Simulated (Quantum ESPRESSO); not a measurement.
# BaZrO3 (Pm-3m): functionals and potentials for phonons, part 5 of 7

Aim: how far do the phonons of BaZrO3 (Pm-3m) hang on the functional and the potentials?

Quantum ESPRESSO 7.5; DFT LDA, scalar-relativistic, plane waves, PseudoDojo norm-conserving pseudopotentials.

So far. Step 11 (Zone-centre response, PBE+D3(BJ), GBRV ultrasoft): The acoustic modes at Γ come out as far as 4.0 cm⁻¹ from zero, where they should vanish, a small numerical error; the Born charges miss their sum rule by 0.0058 e, which is good. Step 12 (Modes with the sum rule, PBE+D3(BJ), GBRV ultrasoft): With PBE+D3(BJ) and GBRV ultrasoft the highest optical mode lies at 490 cm⁻¹, -6.5 % from the first level, in a cell 4.1 % larger.

### 17. Zone-centre response, Wu-Cohen GGA, GBRV ultrasoft

Level of this step: DFT Wu-Cohen GGA, scalar-relativistic, plane waves, GBRV ultrasoft pseudopotentials (Quantum ESPRESSO).

It starts from a fresh copy of the ground state of step 16.

The input, ph.in:

```
phonons
 &inputph
    prefix='x',
    outdir='./tmp',
    fildyn='g.dyn',
    tr2_ph=1.0d-18,
    epsil=.true.,
 /
0.000000000000 0.000000000000 0.000000000000
```

On the command line:

```console
> OMP_NUM_THREADS=1 mpirun -n 4 ph.x -nk 4 -in ph.in > ph.out
```

Log:

```text
[banners, grids, parts of the stress and lines that vanish by symmetry left out]
[banner, memory and clock lines left out]
Program PHONON v.7.5

[...]
Exchange-correlation= WC
                           (   1   4  11   4   0   0   0)
[...]
kinetic-energy cut-off    =      45.0000  Ry
     charge density cut-off    =     270.0000  Ry
     convergence threshold     =      1.0E-18
[...]
Exchange-correlation= WC
                           (   1   4  11   4   0   0   0)
[...]
q = (   0.0000000   0.0000000   0.0000000 )
     49 Sym.Ops. (with q -> -q+G )
     G cutoff =  428.5441  (  37193 G-vectors)     FFT grid: ( 45, 45, 45)
     G cutoff =  285.6960  (  20197 G-vectors)  smooth grid: ( 36, 36, 36)
     number of k points=    35
[...]
Mode symmetry, O_h (m-3m)  point group:
[...]
Dielectric constant
[...]
End of electric fields calculation
          Dielectric constant in cartesian axis
[...]
freq (    2) =       0.103904 [THz] =       3.465871 [cm-1]
     freq (    3) =       0.103904 [THz] =       3.465871 [cm-1]
     freq (    4) =       2.938299 [THz] =      98.011107 [cm-1]
     freq (    5) =       2.938299 [THz] =      98.011107 [cm-1]
     freq (    6) =       2.938299 [THz] =      98.011107 [cm-1]
     freq (    7) =       5.423498 [THz] =     180.908424 [cm-1]
     freq (    8) =       5.423498 [THz] =     180.908424 [cm-1]
     freq (    9) =       5.423498 [THz] =     180.908424 [cm-1]
     freq (   10) =       5.735437 [THz] =     191.313602 [cm-1]
     freq (   11) =       5.735437 [THz] =     191.313602 [cm-1]
     freq (   12) =       5.735437 [THz] =     191.313602 [cm-1]
     freq (   13) =      15.033285 [THz] =     501.456423 [cm-1]
     freq (   14) =      15.033285 [THz] =     501.456423 [cm-1]
     freq (   15) =      15.033285 [THz] =     501.456423 [cm-1]
[...]
Mode symmetry, O_h (m-3m)  point group:
     freq (   1-   3) =          3.5  [cm-1]   --> T_1u G_15  G_4- I
     freq (   4-   6) =         98.0  [cm-1]   --> T_1u G_15  G_4- I
     freq (   7-   9) =        180.9  [cm-1]   --> T_2u G_25  G_5-
     freq (  10-  12) =        191.3  [cm-1]   --> T_1u G_15  G_4- I
     freq (  13-  15) =        501.5  [cm-1]   --> T_1u G_15  G_4- I
```

Elapsed: 6.9 min, on 4 MPI ranks of Intel Xeon Platinum 8488C (Sapphire Rapids), shared host; 28 min of CPU time.

This step gave:

```
miss of the charge sum rule                                       : 0.005720 e
largest acoustic frequency at the zone centre before the sum rule : 3.47 cm⁻¹
highest optical zone-centre mode (no LO-TO term)                  : 501.5 cm⁻¹
lowest optical zone-centre mode                                   : 98.01 cm⁻¹
mean high-frequency dielectric constant                           : 4.944
largest Born charge in size (third of the trace)                  : 6.109 e
```

Born charge (rows field, columns displacement), before the sum rule (e), principal values of the symmetric part by kind of site:

```tsv
atom	atoms with these values	low	middle	high	mean
Ba1	1	2.76	2.76	2.76	2.76
Zr2	1	6.11	6.11	6.11	6.11
O3	3	-4.83	-2.02	-2.02	-2.96
```

In full for Ba1:

```
2.76 0.00 0.00
0.00 2.76 0.00
0.00 0.00 2.76
```

The acoustic modes at Γ come out as far as 3.5 cm⁻¹ from zero, where they should vanish, a small numerical error; the Born charges miss their sum rule by 0.0057 e, which is good.

### 18. Zone-centre analysis, Wu-Cohen GGA, GBRV ultrasoft

The input, dynmat.in:

```
 &input
    fildyn='g.dyn',
    asr='simple',
    fileig='dynmat.eig',
    lperm=.true.,
 /
```

On the command line:

```console
> dynmat.x -in dynmat.in > dynmat.out
```

Log:

```text
[banners, grids, parts of the stress and lines that vanish by symmetry left out]
[banner, memory and clock lines left out]
Program DYNMAT v.7.5

     Reading Dynamical Matrix from file g.dyn
     ...Force constants read
     ...epsilon and Z* read
     A direction for q was not specified:TO-LO splitting will be absent

     Polarizability (A^3 units)
     multiply by 0.432020 for Clausius-Mossotti correction
        23.069174    0.000000    0.000000
         0.000000   23.069174    0.000000
[...]
IR activities are in (D/A)^2/amu units

# mode   [cm-1]    [THz]      IR
    1     -0.00   -0.0000    0.0000
    2     -0.00   -0.0000    0.0000
[...]
14    501.39   15.0314   20.4060
   15    501.39   15.0314   20.4060

Electronic dielectric permittivity tensor (relative, adimensional)
[...]
... with zone-center polar mode contributions
[...]
-0.000000   62.637079   -0.000000
        -0.000000   -0.000000   62.637079

[end of the log left out, with the tail of the file of modes that dynmat.x writes under the same name]
```

The job ended after 0.63 s (1 thread).

Numbers from this step:

| Property | Result |
| --- | --- |
| highest optical zone-centre mode (no LO-TO term) | 501.4 cm⁻¹ |
| lowest optical zone-centre mode | 97.9 cm⁻¹ |
| mean static dielectric constant | 62.64 |

Unit eigenvectors of the mass-weighted matrix after the sum rule; no LO-TO term. Modes at Γ, with each element's share of the kinetic energy:

```tsv
mode	frequency (cm⁻¹)	symmetry	Ba %	Zr %	O %
1	0.0	acoustic	50	33	17
2	0.0	acoustic	50	33	17
3	0.0	acoustic	50	33	17
4	97.9	T1u	43	10	46
5	97.9	T1u	43	10	46
6	97.9	T1u	43	10	46
7	180.8	T2u	0	0	100
8	180.8	T2u	0	0	100
9	180.8	T2u	0	0	100
10	191.2	T1u	7	55	38
11	191.2	T1u	7	55	38
12	191.2	T1u	7	55	38
13	501.4	T1u	0	2	98
14	501.4	T1u	0	2	98
15	501.4	T1u	0	2	98
```

With Wu-Cohen GGA and GBRV ultrasoft the highest optical mode lies at 501 cm⁻¹, -4.4 % from the first level, in a cell 2.9 % larger.

### 19. Check by a frozen phonon, Wu-Cohen GGA, GBRV ultrasoft

The atoms are moved along one mode, by 0.015 Å at most in any Cartesian component, and the restoring forces give its frequency without the response code: a check of the response kernel of this functional.

The input, frozen.in:

```
 &control
    calculation='scf',
    prefix='x',
    outdir='./tmp',
    pseudo_dir='./pseudo',
    tprnfor=.true.,
 /
 &system
    ibrav=1,
    celldm(1)=7.91581677,
    nat=5,
    ntyp=3,
    ecutwfc=45.0,
    ecutrho=270.0,
    input_dft='wc',
    occupations='fixed',
    nbnd=22,
 /
 &electrons
    conv_thr=1.0d-11,
    mixing_beta=0.7,
    electron_maxstep=100,
 /
ATOMIC_SPECIES
 Ba    137.3270  Ba.upf
 Zr     91.2240  Zr.upf
 O      15.9990  O.upf
ATOMIC_POSITIONS crystal
 Ba     0.000000000   0.000000000  -0.000037199
 Zr     0.500000000   0.500000000   0.499782879
 O      0.000000000   0.500000000   0.498988001
 O      0.500000000   0.000000000   0.498988001
 O      0.500000000   0.500000000   0.003580918
K_POINTS automatic
 8 8 8 0 0 0
```

On the command line:

```console
> OMP_NUM_THREADS=1 mpirun -n 4 pw.x -nk 4 -in frozen.in > frozen.out
```

Log:

```text
[banners, grids, parts of the stress and lines that vanish by symmetry left out]
[banner, memory and clock lines left out]
Program PWSCF v.7.5

[...]
Exchange-correlation= WC
                           (   1   4  11   4   0   0   0)
[...]
kinetic-energy cutoff     =      45.0000  Ry
     charge density cutoff     =     270.0000  Ry
     scf convergence threshold =      1.0E-11
[...]
Exchange-correlation= WC
                           (   1   4  11   4   0   0   0)
[...]
8 Sym. Ops. (no inversion) found
[...]
number of k points=    75
[...]
End of self-consistent calculation
[...]
highest occupied, lowest unoccupied level (ev):     9.8096   12.9634
!    total energy              =    -266.78368529 Ry
[...]
convergence has been achieved in  15 iterations
[...]
atom    1 type  1   force =     0.00000000    0.00000000    0.00076995
     atom    2 type  2   force =     0.00000000    0.00000000    0.00299519
     atom    3 type  3   force =     0.00000000    0.00000000    0.00243848
     atom    4 type  3   force =     0.00000000    0.00000000    0.00243848
     atom    5 type  3   force =     0.00000000    0.00000000   -0.00864209
     Total force =     0.009805     Total SCF correction =     0.000000

     XML data file, charge density, pseudopotentials, collected wavefunctions
```

Run time: 23 s. Hardware: 4 MPI ranks; 90 s of CPU time.

This step gave:

```
gap on the k-mesh              : 3.154 eV
frequency from the forces      : 501.7 cm⁻¹
frequency from linear response : 501.4 cm⁻¹
```

The forces give 501.7 cm⁻¹ against 501.4 cm⁻¹ from linear response after the sum rule.

### 20. A frozen mode, Wu-Cohen GGA, GBRV ultrasoft

The atoms are moved along one mode, by 0.015 Å at most in any Cartesian component, and the restoring forces give its frequency without the response code: a check of the response kernel of this functional.

Changes to frozen.in since step 19:

```diff
@@ -28,7 +28,7 @@
 ATOMIC_POSITIONS crystal
- Ba     0.000000000   0.000000000  -0.000037199
- Zr     0.500000000   0.500000000   0.499782879
- O      0.000000000   0.500000000   0.498988001
- O      0.500000000   0.000000000   0.498988001
- O      0.500000000   0.500000000   0.003580918
+ Ba    -0.000034834  -0.000127075   0.001828649
+ Zr     0.500021199   0.500076589   0.498896300
+ O      0.000042455   0.500249015   0.496419082
+ O      0.500068581   0.000155941   0.496419082
+ O      0.500068581   0.500249015  -0.002241952
 K_POINTS automatic
```

Log:

```text
[banners, grids, parts of the stress and lines that vanish by symmetry left out]
[banner, memory and clock lines left out]
Program PWSCF v.7.5

[...]
Exchange-correlation= WC
                           (   1   4  11   4   0   0   0)
[...]
kinetic-energy cutoff     =      45.0000  Ry
     charge density cutoff     =     270.0000  Ry
     scf convergence threshold =      1.0E-11
[...]
Exchange-correlation= WC
                           (   1   4  11   4   0   0   0)
[...]
number of k points=   260
[...]
End of self-consistent calculation
[...]
highest occupied, lowest unoccupied level (ev):     9.8089   12.9627
!    total energy              =    -266.78380560 Ry
[...]
convergence has been achieved in  15 iterations
[...]
atom    1 type  1   force =     0.00002754    0.00010047   -0.00144513
     atom    2 type  2   force =    -0.00001139   -0.00003982    0.00057649
     atom    3 type  3   force =    -0.00000288   -0.00002316    0.00033113
     atom    4 type  3   force =    -0.00000666   -0.00001452    0.00033112
     atom    5 type  3   force =    -0.00000661   -0.00002296    0.00020639
     Total force =     0.001642     Total SCF correction =     0.000001

     XML data file, charge density, pseudopotentials, collected wavefunctions
```

Wall time 65 s (4 MPI ranks); 4.3 min of CPU time.

This step gave:

```yaml
frequency_from_the_forces: 98.1 cm⁻¹
frequency_from_linear_response: 97.9 cm⁻¹
```

The forces give 98.1 cm⁻¹ against 97.9 cm⁻¹ from linear response after the sum rule.

### 21. Relaxing the cell and atoms, vdW-DF-cx, GBRV ultrasoft

The potential files stay those of the level before; they were made for another functional, which input_dft overrides.

This step: DFT vdW-DF-cx, scalar-relativistic, plane waves, GBRV ultrasoft pseudopotentials (Quantum ESPRESSO 7.5).

The input, relax.in:

```
 &control
    calculation='vc-relax',
    prefix='x',
    outdir='./tmp',
    pseudo_dir='./pseudo',
    tprnfor=.true.,
    tstress=.true.,
    forc_conv_thr=2.0d-05,
    etot_conv_thr=1.0d-07,
    nstep=40,
 /
 &system
    ibrav=1,
    celldm(1)=7.84169287,
    nat=5,
    ntyp=3,
    ecutwfc=54,
    ecutrho=324.0,
    input_dft='vdw-df-cx',
    occupations='fixed',
    nbnd=22,
 /
 &electrons
    conv_thr=1.0d-11,
    mixing_beta=0.7,
    electron_maxstep=100,
 /
 &ions
 /
 &cell
    press_conv_thr=0.2,
 /
ATOMIC_SPECIES
 Ba    137.3270  Ba.upf
 Zr     91.2240  Zr.upf
 O      15.9990  O.upf
ATOMIC_POSITIONS crystal
 Ba     0.000000000   0.000000000   0.000000000
 Zr     0.500000000   0.500000000   0.500000000
 O      0.000000000   0.500000000   0.500000000
 O      0.500000000   0.000000000   0.500000000
 O      0.500000000   0.500000000   0.000000000
K_POINTS automatic
 6 6 6 0 0 0
```

On the command line:

```console
> OMP_NUM_THREADS=1 mpirun -n 4 pw.x -nk 4 -in relax.in > relax.out
```

Log:

```text
[banners, grids, parts of the stress and lines that vanish by symmetry left out]
[banner, memory and clock lines left out]
Program PWSCF v.7.5

[...]
Exchange-correlation= VDW-DF-CX
                           (   1   4  27   0   1   0   0)
[...]
kinetic-energy cutoff     =      54.0000  Ry
     charge density cutoff     =     324.0000  Ry
     scf convergence threshold =      1.0E-11
[...]
energy convergence thresh.=      1.0E-07
     force convergence thresh. =      2.0E-05
     press convergence thresh. =      2.0E-01
     Exchange-correlation= VDW-DF-CX
                           (   1   4  27   0   1   0   0)
[...]
48 Sym. Ops., with inversion, found
[...]
number of k points=    20
[...]
End of self-consistent calculation
[...]
highest occupied, lowest unoccupied level (ev):    10.2271   13.4965
[...]
press convergence thresh. =      2.0E-01
     Exchange-correlation= VDW-DF-CX
                           (   1   4  27   0   1   0   0)
[...]
48 Sym. Ops., with inversion, found
[...]
number of k points=    20
[...]
End of self-consistent calculation
[...]
highest occupied, lowest unoccupied level (ev):     9.8022   13.0034
!    total energy              =    -266.98192185 Ry
[...]
convergence has been achieved in  17 iterations
[...]
atom    1 type  1   force =     0.00000000    0.00000000    0.00000000
     atom    2 type  2   force =     0.00000000    0.00000000    0.00000000
     atom    3 type  3   force =     0.00000000    0.00000000    0.00000000
     atom    4 type  3   force =     0.00000000    0.00000000    0.00000000
     atom    5 type  3   force =     0.00000000    0.00000000    0.00000000
     Total force =     0.000000     Total SCF correction =     0.000000
[...]
total   stress  (Ry/bohr**3)                   (kbar)     P=        0.10
[...]
XML data file, charge density, pseudopotentials, collected wavefunctions
```

Elapsed: 87 s, on 4 MPI ranks.

Relaxation path:

```tsv
step	energy less that of the first step (eV)	largest force (eV/Å)	pressure (GPa)	volume (Å³)
1	0.0000	0.0000	5.50	71.46
2	-0.0377	0.0000	0.60	73.48
3	-0.0382	0.0000	0.03	73.73
4	-0.0382	0.0000	0.00	73.75
5	-0.0382	0.0000	0.00	73.75
6	-0.0406	0.0000	0.01	73.75
```

```tsv
conventional cell, symmetrised	before	after	change
a (Å)	4.150	4.194	+1.1 %
b (Å)	4.150	4.194	+1.1 %
c (Å)	4.150	4.194	+1.1 %
volume (Å³/atom)	14.29	14.75	+3.2 %
```

Final coordinates:

```
CELL_PARAMETERS angstrom
4.19357 0.00000 0.00000
0.00000 4.19357 0.00000
0.00000 0.00000 4.19357
ATOMIC_POSITIONS crystal
Ba 0.00000 0.00000 0.00000
Zr 0.50000 0.50000 0.50000
O 0.00000 0.50000 0.50000
O 0.50000 0.00000 0.50000
O 0.50000 0.50000 0.00000
```

Numbers from this step:

* volume per atom: 14.75 Å³
* pressure: 0.01 GPa
* gap on the k-mesh: 3.201 eV

The volume changes by +3.2 % from the cell with which this run began.

### 22. Self-consistent run for the response, vdW-DF-cx, GBRV ultrasoft

The input, scf.in:

```
 &control
    calculation='scf',
    prefix='x',
    outdir='./tmp',
    pseudo_dir='./pseudo',
    tprnfor=.true.,
    tstress=.true.,
 /
 &system
    ibrav=1,
    celldm(1)=7.92469168,
    nat=5,
    ntyp=3,
    ecutwfc=45.0,
    ecutrho=270.0,
    input_dft='vdw-df-cx',
    occupations='fixed',
    nbnd=22,
 /
 &electrons
    conv_thr=1.0d-12,
    mixing_beta=0.7,
    electron_maxstep=100,
 /
ATOMIC_SPECIES
 Ba    137.3270  Ba.upf
 Zr     91.2240  Zr.upf
 O      15.9990  O.upf
ATOMIC_POSITIONS crystal
 Ba     0.000000000   0.000000000   0.000000000
 Zr     0.500000000   0.500000000   0.500000000
 O      0.000000000   0.500000000   0.500000000
 O      0.500000000   0.000000000   0.500000000
 O      0.500000000   0.500000000   0.000000000
K_POINTS automatic
 8 8 8 0 0 0
```

On the command line:

```console
> OMP_NUM_THREADS=1 mpirun -n 4 pw.x -nk 4 -in scf.in > scf.out
```

Log:

```text
[banners, grids, parts of the stress and lines that vanish by symmetry left out]
[banner, memory and clock lines left out]
Program PWSCF v.7.5

[...]
Exchange-correlation= VDW-DF-CX
                           (   1   4  27   0   1   0   0)
[...]
kinetic-energy cutoff     =      45.0000  Ry
     charge density cutoff     =     270.0000  Ry
     scf convergence threshold =      1.0E-12
[...]
Exchange-correlation= VDW-DF-CX
                           (   1   4  27   0   1   0   0)
[...]
48 Sym. Ops., with inversion, found
[...]
number of k points=    35
[...]
End of self-consistent calculation
[...]
highest occupied, lowest unoccupied level (ev):     9.8027   13.0042
!    total energy              =    -266.98058498 Ry
[...]
convergence has been achieved in  16 iterations
[...]
atom    1 type  1   force =     0.00000000    0.00000000    0.00000000
     atom    2 type  2   force =     0.00000000    0.00000000    0.00000000
     atom    3 type  3   force =     0.00000000    0.00000000    0.00000000
     atom    4 type  3   force =     0.00000000    0.00000000    0.00000000
     atom    5 type  3   force =     0.00000000    0.00000000    0.00000000
     Total force =     0.000000     Total SCF correction =     0.000000
[...]
total   stress  (Ry/bohr**3)                   (kbar)     P=        0.97
[...]
XML data file, charge density, pseudopotentials, collected wavefunctions
```

Run time: 38 s. Hardware: 4 MPI ranks.

Numbers from this step:

```yaml
pressure: 0.09700 GPa
gap_on_the_k_mesh: 3.202 eV
```

### 23. Linear response at Γ, vdW-DF-cx, GBRV ultrasoft

It starts from a fresh copy of the ground state of step 22.

ph.in is that of step 17.

On the command line:

```console
> OMP_NUM_THREADS=1 mpirun -n 4 ph.x -nk 4 -in ph.in > ph.out
```

Log:

```text
[banners, grids, parts of the stress and lines that vanish by symmetry left out]
[banner, memory and clock lines left out]
Program PHONON v.7.5

[...]
Exchange-correlation= VDW-DF-CX
                           (   1   4  27   0   1   0   0)
[...]
kinetic-energy cut-off    =      45.0000  Ry
     charge density cut-off    =     270.0000  Ry
     convergence threshold     =      1.0E-18
[...]
Exchange-correlation= VDW-DF-CX
                           (   1   4  27   0   1   0   0)
[...]
q = (   0.0000000   0.0000000   0.0000000 )
     49 Sym.Ops. (with q -> -q+G )
     G cutoff =  429.5055  (  37385 G-vectors)     FFT grid: ( 45, 45, 45)
     G cutoff =  286.3370  (  20341 G-vectors)  smooth grid: ( 36, 36, 36)
     number of k points=    35
[...]
Mode symmetry, O_h (m-3m)  point group:
[...]
Dielectric constant
[...]
End of electric fields calculation
          Dielectric constant in cartesian axis
[...]
freq (    2) =       0.185334 [THz] =       6.182076 [cm-1]
     freq (    3) =       0.185334 [THz] =       6.182076 [cm-1]
     freq (    4) =       3.202538 [THz] =     106.825174 [cm-1]
     freq (    5) =       3.202538 [THz] =     106.825174 [cm-1]
     freq (    6) =       3.202538 [THz] =     106.825174 [cm-1]
     freq (    7) =       5.658221 [THz] =     188.737924 [cm-1]
     freq (    8) =       5.658221 [THz] =     188.737924 [cm-1]
     freq (    9) =       5.658221 [THz] =     188.737924 [cm-1]
     freq (   10) =       5.731341 [THz] =     191.176965 [cm-1]
     freq (   11) =       5.731341 [THz] =     191.176965 [cm-1]
     freq (   12) =       5.731341 [THz] =     191.176965 [cm-1]
     freq (   13) =      15.063479 [THz] =     502.463589 [cm-1]
     freq (   14) =      15.063479 [THz] =     502.463589 [cm-1]
     freq (   15) =      15.063479 [THz] =     502.463589 [cm-1]
[...]
Mode symmetry, O_h (m-3m)  point group:
     freq (   1-   3) =          6.2  [cm-1]   --> T_1u G_15  G_4- I
     freq (   4-   6) =        106.8  [cm-1]   --> T_1u G_15  G_4- I
     freq (   7-   9) =        188.7  [cm-1]   --> T_2u G_25  G_5-
     freq (  10-  12) =        191.2  [cm-1]   --> T_1u G_15  G_4- I
     freq (  13-  15) =        502.5  [cm-1]   --> T_1u G_15  G_4- I
```

It took 9.6 min on 4 MPI ranks; 38 min of CPU time.

This step gave:

| Item | Value |
| --- | --- |
| miss of the charge sum rule | 0.005610 e |
| largest acoustic frequency at the zone centre before the sum rule | 6.18 cm⁻¹ |
| highest optical zone-centre mode (no LO-TO term) | 502.5 cm⁻¹ |
| lowest optical zone-centre mode | 106.8 cm⁻¹ |
| mean high-frequency dielectric constant | 4.893 |
| largest Born charge in size (third of the trace) | 6.116 e |

Born charge (rows field, columns displacement), before the sum rule (e), principal values of the symmetric part by kind of site:

```tsv
atom	atoms with these values	low	middle	high	mean
Ba1	1	2.75	2.75	2.75	2.75
Zr2	1	6.12	6.12	6.12	6.12
O3	3	-4.84	-2.02	-2.02	-2.96
```

In full for Ba1:

```
2.75 0.00 0.00
0.00 2.75 0.00
0.00 0.00 2.75
```

The acoustic modes at Γ come out as far as 6.2 cm⁻¹ from zero, where they should vanish, a small numerical error; the Born charges miss their sum rule by 0.0056 e, which is good.

(Continued in part 6 of 7.)

[Host names and launcher messages were left out of these logs when they were recorded.]

[Logs are printed without paths, hosts, clocks, repeated set-up lines and the standing remarks that a program may print on its own settings, such as how far it seeks lower states.]

[Hosts, paths, dates, database ids (printed as entryN), source tags and the programs' standing remarks are cut or masked in the printed files.]
